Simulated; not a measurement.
## Lu_Zn (+1) in a 54-atom cell of ZnS (F-43m)

How does the lattice of ZnS (F-43m) respond to Lu_Zn at charge +1, and which states lie at the filling edge? The model is a cell of 54 host atoms with 1 Zn taken out and 1 Lu put in.

Main program and level: unnamed code; plane-wave PAW DFT, r2SCAN; relaxation and single points of a defect supercell at fixed charge in a uniform background.

**1. Set-up**

The cell holds 54 atoms: 26 Zn, 27 S and 1 Lu. Its edges and angles: a = 11.435 Å, b = 11.435 Å, c = 11.435 Å, α = 60.0°, β = 60.0°, γ = 60.0°. It derives from ZnS (space group F-43m). Nearest the centre at fractional (0.667, 0.333, 0.667): Lu47 at 0.00 Å, S22 at 2.33 Å, S40 at 2.33 Å, S24 at 2.33 Å, S28 at 2.33 Å, Zn43 at 3.81 Å, Zn35 at 3.81 Å, Zn11 at 3.81 Å. The cell carries charge +1.

Known beforehand: the electronic dielectric constant, 6.09, and the static one, 9.21, computed on the host (DFPT, PBEsol, on the r2SCAN cell), and a cell off the functional's own equilibrium shifts the ionic part.

The cell's shortest repeat is 11.4 Å.

**2. Geometry, r2SCAN**

Each atom starts 0.05 Å or so off its site in a random direction: a symmetric start keeps its symmetry, and would miss off-centre moves and Jahn–Teller distortions. Forces are taken at one point at (¼, ¼, ¼). The cell holds 1 electron fewer than the neutral one, with a uniform background that keeps it neutral on the whole.

File qp1.relax/input.yaml:

```yaml
crystal:
  lattice:
    - [0.0, 8.08548368, 8.08548368]
    - [8.08548368, 0.0, 8.08548368]
    - [8.08548368, 8.08548368, 0.0]
  atoms:
    - { symbol: Zn, position: [0.0, 0.0, 0.0] }
    - { symbol: S, position: [0.25, 0.25, 0.25] }
    - { symbol: Zn, position: [0.0, 0.0, 0.33333333] }
    - { symbol: S, position: [0.25, 0.25, 0.58333333] }
    - { symbol: Zn, position: [0.0, 0.0, 0.66666667] }
    - { symbol: S, position: [0.25, 0.25, 0.91666667] }
    - { symbol: Zn, position: [0.0, 0.33333333, 0.0] }
    - { symbol: S, position: [0.25, 0.58333333, 0.25] }
    - { symbol: Zn, position: [0.0, 0.33333333, 0.33333333] }
    - { symbol: S, position: [0.25, 0.58333333, 0.58333333] }
    - { symbol: Zn, position: [0.0, 0.33333333, 0.66666667] }
    - { symbol: S, position: [0.25, 0.58333333, 0.91666667] }
    - { symbol: Zn, position: [0.0, 0.66666667, 0.0] }
    - { symbol: S, position: [0.25, 0.91666667, 0.25] }
    - { symbol: Zn, position: [0.0, 0.66666667, 0.33333333] }
    - { symbol: S, position: [0.25, 0.91666667, 0.58333333] }
    - { symbol: Zn, position: [0.0, 0.66666667, 0.66666667] }
    - { symbol: S, position: [0.25, 0.91666667, 0.91666667] }
    - { symbol: Zn, position: [0.33333333, 0.0, 0.0] }
    - { symbol: S, position: [0.58333333, 0.25, 0.25] }
    - { symbol: Zn, position: [0.33333333, 0.0, 0.33333333] }
    - { symbol: S, position: [0.58333333, 0.25, 0.58333333] }
    - { symbol: Zn, position: [0.33333333, 0.0, 0.66666667] }
    - { symbol: S, position: [0.58333333, 0.25, 0.91666667] }
    - { symbol: Zn, position: [0.33333333, 0.33333333, 0.0] }
    - { symbol: S, position: [0.58333333, 0.58333333, 0.25] }
    - { symbol: Zn, position: [0.33333333, 0.33333333, 0.33333333] }
    - { symbol: S, position: [0.58333333, 0.58333333, 0.58333333] }
    - { symbol: Zn, position: [0.33333333, 0.33333333, 0.66666667] }
    - { symbol: S, position: [0.58333333, 0.58333333, 0.91666667] }
    - { symbol: Zn, position: [0.33333333, 0.66666667, 0.0] }
    - { symbol: S, position: [0.58333333, 0.91666667, 0.25] }
    - { symbol: Zn, position: [0.33333333, 0.66666667, 0.33333333] }
    - { symbol: S, position: [0.58333333, 0.91666667, 0.58333333] }
    - { symbol: Zn, position: [0.33333333, 0.66666667, 0.66666667] }
    - { symbol: S, position: [0.58333333, 0.91666667, 0.91666667] }
    - { symbol: Zn, position: [0.66666667, 0.0, 0.0] }
    - { symbol: S, position: [0.91666667, 0.25, 0.25] }
    - { symbol: Zn, position: [0.66666667, 0.0, 0.33333333] }
    - { symbol: S, position: [0.91666667, 0.25, 0.58333333] }
    - { symbol: Zn, position: [0.66666667, 0.0, 0.66666667] }
    - { symbol: S, position: [0.91666667, 0.25, 0.91666667] }
    - { symbol: Zn, position: [0.66666667, 0.33333333, 0.0] }
    - { symbol: S, position: [0.91666667, 0.58333333, 0.25] }
    - { symbol: Zn, position: [0.66666667, 0.33333333, 0.33333333] }
    - { symbol: S, position: [0.91666667, 0.58333333, 0.58333333] }
    - { symbol: Lu, position: [0.66666667, 0.33333333, 0.66666667] }
    - { symbol: S, position: [0.91666667, 0.58333333, 0.91666667] }
    - { symbol: Zn, position: [0.66666667, 0.66666667, 0.0] }
    - { symbol: S, position: [0.91666667, 0.91666667, 0.25] }
    - { symbol: Zn, position: [0.66666667, 0.66666667, 0.33333333] }
    - { symbol: S, position: [0.91666667, 0.91666667, 0.58333333] }
    - { symbol: Zn, position: [0.66666667, 0.66666667, 0.66666667] }
    - { symbol: S, position: [0.91666667, 0.91666667, 0.91666667] }
  host:
    repeats: [3, 3, 3]
    atoms:
      - { symbol: Zn, position: [0.0, 0.0, 0.0] }
      - { symbol: S, position: [0.75, 0.75, 0.75] }
total_charge: 1
basis:
  ecutwfc: 500
  xc_grid: 2
hamiltonian:
  xc: r2scan
  pseudopotentials: { kind: paw, paw: { folder: soft_1 } }
kpoints:
  mp_grid: { grid: [1, 1, 1], shift: [0.25, 0.25, 0.25] }
scf:
  occupations: { method: fixed }
  max_iter: 60
output:
  forces: true
  charged_corrections:
    epsilon: 6.09
    static_epsilon: 9.21
    defect_position: [0.666667, 0.333333, 0.666667]
relax:
  f_tol: 0.02
  max_steps: 80
  random_displacement: { amplitude: 0.05, seed: 9299 }
checkpoint:
  write: "../qp1.relax.run"
  compress: false
  write_wavefunctions: true
  write_every: 100000
```

Command:

```bash
$ dft run input.yaml --threads 4 --pin off --max-ram 15073MiB --backend cpu --events-out ev --progress --plain --runs-dir out
```

Numbers of over 12 decimals in the logs are rounded to 6 here.

Output:

```text
[... repeated set-up lines and file paths are left out, and long positions are rounded to six places ...]
Engine: dft, aarch64-unknown-linux-gnu
Pseudopotentials: kind: paw
Pseudopotential: Zn, paw, valence charge 12, recommended cutoff 500 eV (meta_gga), soft_1/Zn.paw
Pseudopotential: S, paw, valence charge 6, recommended cutoff 500 eV (meta_gga), soft_1/S.paw
Pseudopotential: Lu, paw, valence charge 25, recommended cutoff 500 eV (meta_gga), soft_1/Lu.paw
Functional definition: r2SCAN
  parameter k0 = 0.174
  parameter k1 = 0.065
  parameter a1 = 4.9479
  exchange = r2scan_x(k0 = k0, k1 = k1, a1 = a1)
  correlation = r2scan_c
Crystal: 54 atoms, lattice volume = 1057.178 Å³
Basis set: ecut = 500 eV, 26813 PW (Γ), exchange–correlation on 180×180×180 points (8 copies of the dense FFT grid, shifted against one another)
Bands: 303, of which v1, the nominal top of the filled ones, is band 249 counted from 1 (248 counted from 0)
Symmetry: 1 space group operations
k-points: 1
Non-local potential: Zn, projectors of the file, l = 0: 2, l = 1: 2, l = 2: 3, l = 3: 1
Non-local potential: S, projectors of the file, l = 0: 2, l = 1: 2, l = 2: 1
Non-local potential: Lu, projectors of the file, l = 0: 3, l = 1: 2, l = 2: 2, l = 3: 3
PAW form: soft (Blöchl's): semilocal exchange-correlation on the pseudo side does not see the compensation charge
PAW frozen core: Zn, regenerated for the run's functional (the file was generated under x = pbe(κ = 0.804, μ = 0.219515), c = pbe(β = 0.066725))
PAW frozen core: S, regenerated for the run's functional (the file was generated under x = pbe(κ = 0.804, μ = 0.219515), c = pbe(β = 0.066725))
PAW frozen core: Lu, regenerated for the run's functional (the file was generated under x = pbe(κ = 0.804, μ = 0.219515), c = pbe(β = 0.066725))
PAW one-centre angular grid: Zn, 590 points (default); XC on 160 Gauss nodes
PAW one-centre angular grid: S, 302 points (default); XC on 160 Gauss nodes
PAW one-centre angular grid: Lu, 974 points (default); XC on 160 Gauss nodes
Initial density: superposition of atomic densities (chi_scale 0.1, normalization cell, long waves kept (reshape's long-wave potential 0.19 eV rms))
Initial wavefunctions: pseudopotential atomic-orbital guess
Functional: x = r2scan, c = r2scan; τ floored in thin density (d = 2e-4 eV/Å³)
SCF iter   1: F=—  HF=-125736.683481 eV  |F-HF|=—  |Δ(HF+E_count)|=         —  Δρ=6.46e-2  dr2=5.33e1  dr2_τ=1.37e0  ethr=3.10e-3  ⟨swp⟩=5.0  Hψ=1090  notcnv=0  defer=52
preconditioner: auto → Resta (q_TF=auto, 2.407 Å⁻¹)  ε∞=5.7  [insulator: Δε(μ)=0.812 eV  Ē_g=11.669 eV  n_scr=258 (ndim 8)  ℏωp=25.3 eV  f_vac=0.000  ε∞_Penn≈5.7]
SCF iter   2: F=—  HF=-125727.872320 eV  |F-HF|=—  |Δ(HF+E_count)|=    8.81e0  Δρ=2.06e-2  dr2=5.02e0  dr2_τ=4.04e-1  ethr=3.10e-3  ⟨swp⟩=4.0  Hψ=671  notcnv=0  defer=52
SCF iter   3: F=—  HF=-125727.392735 eV  |F-HF|=—  |Δ(HF+E_count)|=   4.80e-1  Δρ=1.54e-2  dr2=2.36e0  dr2_τ=4.35e-2  ethr=1.01e-3  ⟨swp⟩=3.0  Hψ=807  notcnv=0  defer=52
SCF iter   4: F=—  HF=-125726.858584 eV  |F-HF|=—  |Δ(HF+E_count)|=   5.34e-1  Δρ=6.35e-3  dr2=4.13e-1  dr2_τ=1.84e-2  ethr=4.74e-4  ⟨swp⟩=3.0  Hψ=655  notcnv=0  defer=51
SCF iter   5: F=—  HF=-125726.948785 eV  |F-HF|=—  |Δ(HF+E_count)|=   9.02e-2  Δρ=3.69e-3  dr2=9.47e-2  dr2_τ=2.09e-3  ethr=8.30e-5  ⟨swp⟩=2.0  Hψ=583  notcnv=0  defer=52
SCF iter   6: F=—  HF=-125726.949100 eV  |F-HF|=—  |Δ(HF+E_count)|=   3.15e-4  Δρ=1.11e-3  dr2=1.39e-2  dr2_τ=1.81e-3  ethr=1.90e-5  ⟨swp⟩=3.0  Hψ=506  notcnv=0  defer=52
SCF iter   7: F=—  HF=-125726.945879 eV  |F-HF|=—  |Δ(HF+E_count)|=   3.22e-3  Δρ=3.08e-4  dr2=9.35e-4  dr2_τ=3.97e-5  ethr=2.79e-6  ⟨swp⟩=3.0  Hψ=584  notcnv=0  defer=52
SCF iter   8: F=—  HF=-125726.947986 eV  |F-HF|=—  |Δ(HF+E_count)|=   2.11e-3  Δρ=1.17e-4  dr2=1.87e-4  dr2_τ=1.29e-5  ethr=1.88e-7  ⟨swp⟩=2.0  Hψ=504  notcnv=0  defer=52
SCF iter   9: F=—  HF=-125726.948032 eV  |F-HF|=—  |Δ(HF+E_count)|=   4.54e-5  Δρ=1.02e-4  dr2=5.42e-5  dr2_τ=1.46e-6  ethr=3.75e-8  ⟨swp⟩=3.0  Hψ=505  notcnv=0  defer=52
SCF iter  10: F=—  HF=-125726.948014 eV  |F-HF|=—  |Δ(HF+E_count)|=   1.72e-5  Δρ=4.43e-5  dr2=1.02e-5  dr2_τ=3.83e-7  ethr=1.09e-8  ⟨swp⟩=2.0  Hψ=502  notcnv=0  defer=52
SCF iter  11: F=-125726.948013 eV  HF=-125726.948013 eV  |F-HF|=9.91e-8  |Δ(HF+E_count)|=   1.72e-6  Δρ=5.95e-6  dr2=3.54e-7  dr2_τ=1.17e-8  ethr=2.01e-9  ⟨swp⟩=5.0  Hψ=1074  notcnv=0
SCF 1 converged in 11 iterations: F = -125726.948013 eV  dr2 = 3.54e-7
  greatest PAW one-centre occupation: 0.998 electrons in one spin orbital (limit 2), on the Lu atom at site 46 (counted from 0), in its partial waves of l = 0
relax step   1: F+E_penalty+E_count = -125726.94801274 eV  Δ(F+E_penalty+E_count) = +0.000e0 eV  max|allowed force component| = 1.889e0 eV/Å  Δτ_max = 0.0000 Å  (11 SCF iters, dr2 threshold 1.00e-5 eV, accepted)
[... the SCF cycles and remarks between the steps are left out from here to the last step ...]
relax step   2: F+E_penalty+E_count = -125728.33051743 eV  Δ(F+E_penalty+E_count) = -1.383e0 eV  max|allowed force component| = 3.631e-1 eV/Å  Δτ_max = 0.1938 Å  (7 SCF iters, dr2 threshold 1.00e-4 eV, accepted)
relax step   3: F+E_penalty+E_count = -125728.46690016 eV  Δ(F+E_penalty+E_count) = -1.364e-1 eV  max|allowed force component| = 1.274e-1 eV/Å  Δτ_max = 0.0344 Å  (8 SCF iters, dr2 threshold 8.24e-6 eV, accepted)
relax step   4: F+E_penalty+E_count = -125728.48823397 eV  Δ(F+E_penalty+E_count) = -2.133e-2 eV  max|allowed force component| = 1.319e-1 eV/Å  Δτ_max = 0.0842 Å  (9 SCF iters, dr2 threshold 1.01e-6 eV, accepted)
relax step   5: F+E_penalty+E_count = -125728.49148003 eV  Δ(F+E_penalty+E_count) = -3.246e-3 eV  max|allowed force component| = 7.807e-2 eV/Å  Δτ_max = 0.0742 Å  (8 SCF iters, dr2 threshold 2.14e-6 eV, accepted)
relax step   6: F+E_penalty+E_count = -125728.46744290 eV  Δ(F+E_penalty+E_count) = +2.404e-2 eV  max|allowed force component| = 1.749e-1 eV/Å  Δτ_max = 0.0804 Å  (8 SCF iters, dr2 threshold 2.14e-6 eV, rejected (line search))
SCF iter   1: F=—  HF=-125728.282487 eV  |F-HF|=—  |Δ(HF+E_count)|=         —  Δρ=3.72e-3  dr2=1.09e-1  dr2_τ=4.72e-1  ethr=2.71e-4  ⟨swp⟩=7.0  Hψ=769  notcnv=0  defer=51
SCF iter   2: F=—  HF=-125728.491766 eV  |F-HF|=—  |Δ(HF+E_count)|=   2.09e-1  Δρ=1.65e-3  dr2=1.54e-2  dr2_τ=6.62e-4  ethr=2.18e-5  ⟨swp⟩=5.0  Hψ=593  notcnv=0  defer=51
SCF iter   3: F=—  HF=-125728.492099 eV  |F-HF|=—  |Δ(HF+E_count)|=   3.34e-4  Δρ=6.67e-4  dr2=1.64e-3  dr2_τ=9.37e-5  ethr=3.10e-6  ⟨swp⟩=4.0  Hψ=759  notcnv=0  defer=51
SCF iter   4: F=—  HF=-125728.493279 eV  |F-HF|=—  |Δ(HF+E_count)|=   1.18e-3  Δρ=2.68e-4  dr2=4.78e-4  dr2_τ=3.24e-5  ethr=3.30e-7  ⟨swp⟩=3.0  Hψ=756  notcnv=0  defer=51
SCF iter   5: F=—  HF=-125728.493172 eV  |F-HF|=—  |Δ(HF+E_count)|=   1.07e-4  Δρ=1.28e-4  dr2=1.61e-4  dr2_τ=1.13e-5  ethr=9.61e-8  ⟨swp⟩=3.0  Hψ=519  notcnv=0  defer=51
SCF iter   6: F=—  HF=-125728.493083 eV  |F-HF|=—  |Δ(HF+E_count)|=   8.85e-5  Δρ=6.62e-5  dr2=5.27e-5  dr2_τ=1.09e-6  ethr=3.24e-8  ⟨swp⟩=3.0  Hψ=502  notcnv=0  defer=51
SCF iter   7: F=—  HF=-125728.493772 eV  |F-HF|=—  |Δ(HF+E_count)|=   6.88e-4  Δρ=4.46e-5  dr2=1.69e-5  dr2_τ=3.47e-7  ethr=1.06e-8  ⟨swp⟩=2.0  Hψ=584  notcnv=0  defer=51
SCF iter   8: F=—  HF=-125728.493769 eV  |F-HF|=—  |Δ(HF+E_count)|=   2.87e-6  Δρ=1.28e-5  dr2=1.14e-6  dr2_τ=7.13e-8  ethr=3.39e-9  ⟨swp⟩=3.0  Hψ=503  notcnv=0  defer=51
SCF iter   9: F=—  HF=-125728.493769 eV  |F-HF|=—  |Δ(HF+E_count)|=   5.87e-7  Δρ=4.24e-6  dr2=1.49e-7  dr2_τ=6.50e-9  ethr=2.29e-10  ⟨swp⟩=3.0  Hψ=502  notcnv=0  defer=51
SCF iter  10: F=-125728.493769 eV  HF=-125728.493769 eV  |F-HF|=1.51e-8  |Δ(HF+E_count)|=   4.73e-8  Δρ=1.52e-6  dr2=1.44e-8  dr2_τ=5.19e-10  ethr=2.01e-11  ⟨swp⟩=5.0  Hψ=1104  notcnv=0
SCF 7 converged in 10 iterations: F = -125728.493769 eV  dr2 = 1.44e-8
relax step   7: F+E_penalty+E_count = -125728.49376932 eV  Δ(F+E_penalty+E_count) = -2.289e-3 eV  max|allowed force component| = 1.002e-2 eV/Å  Δτ_max = 0.0234 Å  (10 SCF iters, accepted)
NSCF: frozen V_eff on 1 k-points
the band table was solved once a step of the walk had ended and its energy, with any forces and stress, was formed, with the checks that follow a solve (1318 applications of the Hamiltonian). They found nothing against the state; [...]
iter 1 solved again at ethr=2.89e-12 eV; its pass at ethr=3.10e-3 eV (dr2=1.44e-8 eV) is discarded
SCF iter   1: F=—  HF=-125728.493769 eV  |F-HF|=—  |Δ(HF+E_count)|=         —  Δρ=1.53e-6  dr2=1.44e-8  dr2_τ=5.20e-10  ethr=2.89e-12  ⟨swp⟩=2.0  Hψ=1091  notcnv=0
SCF iter   2: F=-125728.493769 eV  HF=-125728.493769 eV  |F-HF|=1.44e-9  |Δ(HF+E_count)|=   3.41e-9  Δρ=6.30e-7  dr2=3.30e-9  dr2_τ=8.52e-11  ethr=2.89e-12  ⟨swp⟩=4.0  Hψ=1054  notcnv=0
SCF 8 converged in 2 iterations: F = -125728.493769 eV  dr2 = 3.30e-9
NSCF: frozen V_eff on 1 k-points
the band table was solved once a step of the walk had ended and its energy, with any forces and stress, was formed, with the checks that follow a solve (956 applications of the Hamiltonian). They found nothing against the state; [...]
SCF converged after 2 iterations
Free energy (F): -125728.493769 eV
Harris-Foulkes:  -125728.493769 eV  (|F-HF|=1.44e-9)
Internal energy: -125728.493769 eV  (E = F + TS)
E sigma→0 (E₀):  -125728.493769 eV
Fermi energy:    5.796692 eV
--- Per-component energies (eV) ---
  E_band       = -100.056074
  E_kinetic    = 7081.235879
  E_local      = -67170.653618  (includes V_loc(G=0)·N_el)
  E_nonlocal   = 23084.121072
  E_hartree    = 26030.293303
  E_xc         = -4290.819308
  E_vxc        = -4024.870306  (∫ρ·V_xc dr)
  E_paw        = -73910.808451  (= ΣΔE_a)
  E_vpaw       = -11327.610031  (= ΣTr[D̂ρ^β])
  E_aug_tail   = 0.001816  (compensation charges beyond the density's cutoff)
  E_vtau       = 197.134041  (kinetic-family band-sum trace: ∫τ·v_τ [+ j·A + Jᵃ·Aᵃ] dr)
  E_ewald      = -36544.825827
  E_core_change = -7.038635  (= ΣΔE_core)
  E_smearing   = -0.000000  (= −TS)
  E_closure    = 0.000000  (closes the sum)
  E_deformation_potential = 12.251327  (in the stress; not in F)
  Σ components = -125728.493769   (vs F -125728.493769, Δ=0.00e0)
--- Forces (eV/Å), atoms counted from 1 ---
  atom   1  Zn     0.00140407     0.00072378     0.00090095
  atom   2  S      0.00197652     0.00032252    -0.00233024
  [... 8 atoms left out ...]
  atom  11  Zn    -0.00129173     0.00090337     0.00003731
  [... 10 atoms left out ...]
  atom  22  S     -0.00306068     0.00334699     0.00304689
  [... 1 atom left out ...]
  atom  24  S     -0.00454419    -0.00101299     0.00803532
  atom  25  Zn    -0.00028273    -0.00212151     0.00119615
  [... 2 atoms left out ...]
  atom  28  S     -0.00430438     0.01002751    -0.00112461
  [... 6 atoms left out ...]
  atom  35  Zn     0.00155666     0.00105519    -0.00011830
  [... 4 atoms left out ...]
  atom  40  S      0.00037756    -0.00438869    -0.00356908
  [... 2 atoms left out ...]
  atom  43  Zn    -0.00230044    -0.00486278    -0.00092662
  [... 3 atoms left out ...]
  atom  47  Lu     0.00198542    -0.00045174    -0.00091889
  [... 5 atoms left out ...]
  atom  53  Zn    -0.00552708    -0.00034499    -0.00472324
  [... 1 atom left out ...]
  max |Σ_I F_I| component: 8.54e-4 eV/Å
--- Charged-cell corrections in eV (Makov–Payne, q = +1.000 e, ε = 9.210) ---
  F (periodic)     = -125728.493769  (uncorrected; the corrections below are reported, never added to it)
  E_corr1          = +0.221642  (monopole, q²α_M/2εL)
  F Makov-Payne    = -125728.272127  (F + E_corr1; no measured alignment; for a localised charge, not one spread in a band: unchecked)
  no potential alignment in this run, which stands beside a crystal: run the host's input off dft write-host-input, and read the two finished runs by dft place-levels (neither reads a slab, a wire or a sheet, whose cell leaves a vacuum)
--- Band table (eV) ---
  k-point 0: bands = ["-51.0862", "-21.2074", "-21.1852", "-21.1850", [... 295 left out ...] "12.9991", "12.9999", "13.0345", "13.1322"]
--- Relaxed structure (7 steps of the walk, 6 accepted, 0 SCFs on fresh bases) ---
  F+E_penalty+E_count = -125728.49376932 eV   max|allowed force component| = 1.002e-2 eV/Å
  atoms:
    - { symbol: Zn, position: [0.000322, -0.002045, 0.001364] }
    - { symbol: S, position: [0.250793, 0.248685, 0.251943] }
    [... 8 atoms left out ...]
    - { symbol: Zn, position: [0.005442, 0.333723, 0.669040] }
    [... 10 atoms left out ...]
    - { symbol: S, position: [0.578976, 0.244934, 0.580207] }
    [... 1 atom left out ...]
    - { symbol: S, position: [0.575972, 0.241850, 0.938882] }
    - { symbol: Zn, position: [0.324489, 0.333926, 0.005504] }
    [... 2 atoms left out ...]
    - { symbol: S, position: [0.575962, 0.603591, 0.577136] }
    [... 6 atoms left out ...]
    - { symbol: Zn, position: [0.324480, 0.670190, 0.669219] }
    [... 4 atoms left out ...]
    - { symbol: S, position: [0.937645, 0.241903, 0.577224] }
    [... 2 atoms left out ...]
    - { symbol: Zn, position: [0.667931, 0.333684, 0.006597] }
    [... 3 atoms left out ...]
    - { symbol: Lu, position: [0.668956, 0.334887, 0.670180] }
    [... 5 atoms left out ...]
    - { symbol: Zn, position: [0.667867, 0.671301, 0.669046] }
    [... 1 atom left out ...]
```

The job ended after 3.9 min (4 threads of Arm Neoverse V2, shared host; peak memory 3 GiB; 15 min of CPU time).

The steps of the relaxation:

```csv
step,energy less that of the first step (eV),largest force component (eV/Å)
1,0.0000,1.8888
2,-1.3825,0.3631
3,-1.5189,0.1274
4,-1.5402,0.1319
5,-1.5435,0.0781
6,-1.5194,0.1749
7,-1.5458,0.0100
```

Relaxation step 6 was tried and not accepted.

The atoms that moved most (Å, from the sites as typed, ahead of the random displacement, the mean shift of all atoms taken out):

```csv
atom,dx,dy,dz,length
S28,0.112,-0.119,0.111,0.197
S24,0.112,0.111,-0.118,0.197
S40,-0.117,0.111,0.111,0.196
S22,-0.068,-0.070,-0.069,0.119
Zn35,0.047,-0.060,-0.036,0.084
Zn25,0.047,-0.036,-0.060,0.084
Zn51,-0.036,-0.059,0.047,0.084
Zn37,-0.036,0.047,-0.059,0.084
```

The largest force component ends at 0.0100 eV/Å, within the tolerance of 0.02 eV/Å. The energy fell by 1.55 eV, counted from the randomly displaced start.

Neighbours of Lu47 at the end:

```csv
atom,distance (Å)
S40,2.509
S24,2.510
S28,2.510
S22,2.520
Zn53,3.834
Zn43,3.834
Zn11,3.834
Zn35,3.888
Zn25,3.888
Zn51,3.888
Zn9,3.888
Zn37,3.888
Zn5,3.888
Zn41,3.921
Zn45,3.921
Zn29,3.921
```

[end of part 1 of 2]

[Logs are printed without paths, hosts, clocks, repeated set-up lines and the standing remarks that a program may print on its own settings, such as how far it seeks lower states.]

[Hosts, paths, dates, database ids (printed as entryN), source tags and the programs' standing remarks are cut or masked in the printed files.]

[A defect's name tells the site on which it was built; relaxed atoms can leave that site.]

[For some hosts the program warned that the k-mesh of the response run may be too coarse for force constants and the static dielectric constant; such warnings are not shown here.]
